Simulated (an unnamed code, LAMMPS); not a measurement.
# An extra electron or hole in glassy 85GeO2-15Al2O3 (mol %) (86 atoms): runs compared

Does an extra electron or hole in glassy 85GeO2-15Al2O3 (mol %) (86 atoms) stay spread out, or do the atoms trap it?

Computed with the unnamed code: Kohn-Sham DFT, LDA, PAW (set soft_1), plane waves.

### Step 1. The cell as built

The cell holds 86 atoms: 22 Ge, 8 Al and 56 O. Cell: a = 10.611 Å, b = 10.611 Å, c = 10.611 Å, α = 90.0°, β = 90.0°, γ = 90.0°. 86 atoms (22 Ge, 8 Al, 56 O) placed at random at 3.55 g/cm³, melted at 4000 K for 10 ps at fixed volume with the Morse and Coulomb pair potential with partial charges (Pedone, Malavasi, Menziani, Cormack and Segre, J. Phys. Chem. B 110, 11780 (2006)). Quenched from 4000 K to 300 K at 25 K/ps and fixed volume, held 10 ps at zero pressure, then minimised at fixed cell.

What the set-up can't give: The quench rate of 25 K/ps far exceeds what a furnace or splat quench reaches, so expect more defects and frozen-in strain than in a real sample. The network of bonds at the start is that of the classical potential that made the cell, and needn't be the one that DFT or experiment would give. Only the Γ point is sampled, in a cell whose shortest periodic width is 11 Å.

### Step 2. The reference run

The reference is a single point at the end of the relaxation.

The charged cells start from the geometry of this run, on a uniform background, with spin and a narrow Fermi–Dirac smearing.

Its input, with most atom lines left out:

```yaml
crystal:
  lattice:
    - [10.61135, 0.0, 0.0]
    - [0.0, 10.61135, 0.0]
    - [0.0, 0.0, 10.61135]
  atoms:
    - { symbol: Ge, position: [0.69515, 0.26186, 0.43292] }
    - { symbol: Ge, position: [0.28774, 0.46917, 0.70536] }
    - { symbol: Ge, position: [0.8141, 0.54845, 0.10541] }
    - { symbol: Ge, position: [0.50943, 0.0251, 0.76048] }
    - { symbol: Ge, position: [0.03201, 0.96757, 0.22042] }
    - { symbol: Ge, position: [0.72906, 0.73915, 0.8956] }
    - { symbol: Ge, position: [0.96363, 0.32611, 0.97462] }
    [... atom lines 8 to 86 left out ...]
kpoints:
  mp_grid: { grid: [1, 1, 1] }
hamiltonian:
  xc: lda
  pseudopotentials: { kind: paw, paw: { folder: soft_1 }, xc_functional: pbe }
scf:
  occupations: { method: fixed }
output:
  forces: true
  stress: true
  populations: true
  dos:
    method: { smearing: { sigma: 0.15 } }
    de: 0.1
    projected: { site_lists: { Al: [Al], Ge: [Ge], O: [O] } }
  eigenvalues: true
  write_density: true
  write_potential: true
  volumetric_format: npy
```

- free energy per atom: -1487.9134 eV/atom
- r.m.s. force component: 0.0077 eV/Å
- pressure: -3.452 GPa

Filled and empty levels are parted by 2.25 eV (at Γ alone); a local or semilocal functional tends to put such gaps too low. In a disordered cell it changes from sample to sample, and tail or defect levels can set it.

### Step 3. The runs

Each row is one run, on 4 threads of Arm Neoverse V2, shared host. The free energy is the program's total, comparable only between runs with the same functional, potentials and atoms; between charge states it hangs on the program's zero of potential.

```
                                              run  atoms    outcome  ionic steps, all passes  free energy (eV)     time  host memory (GiB)
                        Single point at the start     86  converged                        -       -127954.762     14 s                1.4
                                       Relaxation     86  converged                       14       -127960.553  2.1 min                1.4
             Single point at the relaxed geometry     86  converged                        -       -127960.553     21 s                1.5
                    An extra electron, atoms held     86  converged                        -       -127954.686     59 s                2.6
                 An extra electron, atoms relaxed     86  converged                        3       -127954.721  1.9 min                2.5
An extra electron, levels at the relaxed geometry     86  converged                        -       -127954.721     72 s                2.6
          Neutral at the geometry of the electron     86  converged                        -       -127960.520     21 s                1.5
                        An extra hole, atoms held     86  converged                        -       -127963.782     85 s                2.6
                     An extra hole, atoms relaxed     86  converged                        7       -127963.926  4.1 min                2.6
    An extra hole, levels at the relaxed geometry     86  converged                        -       -127963.926     72 s                2.6
              Neutral at the geometry of the hole     86  converged                        -       -127960.308     23 s                1.5
```

In some runs the program notes that starting moments were not kept.

The surroundings of O85, which holds the most spin of the extra hole after relaxation, nearest first, numbered as they follow in the input and with coordinates relative to it.

```
atom      x      y      z  distance (Å)  intrinsic-atomic-orbital charge (e)  moment (μB)
 O85   0.00   0.00   0.00          0.00                                -0.79         0.20
Al25   1.60   0.54   0.34          1.72                                 1.30         0.00
Al27  -1.58  -0.53  -0.44          1.73                                 1.33         0.00
 O80  -2.53   0.07   1.07          2.75                                -0.76         0.00
 O55   2.21  -0.31   1.71          2.81                                -0.76         0.11
 O59  -2.14   0.29  -1.90          2.87                                -0.71         0.18
 O49   2.72  -0.18  -0.97          2.90                                -0.72         0.00
 O77   1.52  -2.58   0.14          2.99                                -0.68         0.00
 O81   1.97   2.24   0.32          3.00                                -0.79         0.01
 O36  -1.93  -2.18  -0.95          3.06                                -0.75         0.08
```

### Step 4. Energies and spread of the extra charge

Energies are differences within one cell and functional; the shift is the gain plus the neutral cell's energy at the new geometry, that is how much cheaper the vertical process becomes there. The spread is the participation number of the site moments (1/Σw², over the spin inside atomic spheres), with the atom that holds the largest share and the spin that the spheres hold in all.

```
 carrier  charged less neutral, atoms held (eV)  gain on relaxing (eV)  neutral cell at that geometry, less the reference (eV)  shift of the vertical energy (eV)       spread, atoms held         spread, relaxed
electron                                  5.867                  0.035                                                   0.033                              0.068                        -                       -
    hole                                 -3.229                  0.144                                                   0.245                              0.389  14; O85 15 % of 0.81 μB  6; O85 25 % of 0.80 μB
```

### Step 5. Findings

The extra electron gains 0.035 eV as the atoms relax: so small a gain shows no trapping at this level. The cell with the electron keeps a moment of only 0.00 μB where one unpaired electron should give 1 μB: the carrier is shared between both spins, which can hide trapping. The extra hole gains 0.14 eV as the atoms relax, and its spin goes from about 14 to 6 atoms: a partial localisation as the atoms move, with the largest share on O85. Adding the two vertical energies gives 2.64 eV, against a gap of 2.25 eV in the neutral cell. The zero of the potential cancels in this sum; the excess isn't taken apart here: charging of a small cell, filling of bands on a coarse mesh and the attraction to the background can all enter.

Caveats: Single energies of charged cells hang on the program's zero of potential. In the spin-polarised runs the search for a state of lower energy was switched off. No distortion was seeded, so a trapped state behind a barrier can't be found. Local and local or semilocal functionals favour spread-out charges, so trapping can be missed. The pressure of -3.5 GPa means that a free cell would contract at this level. Charged cells carry a uniform background, with no correction for images.

The DFT runs together took 14 min of wall time.

[Logs are printed without paths, hosts, clocks, repeated set-up lines and the standing remarks that a program may print on its own settings, such as how far it seeks lower states.]

[Hosts, paths, dates, database ids (printed as entryN), source tags and the programs' standing remarks are cut or masked in the printed files.]
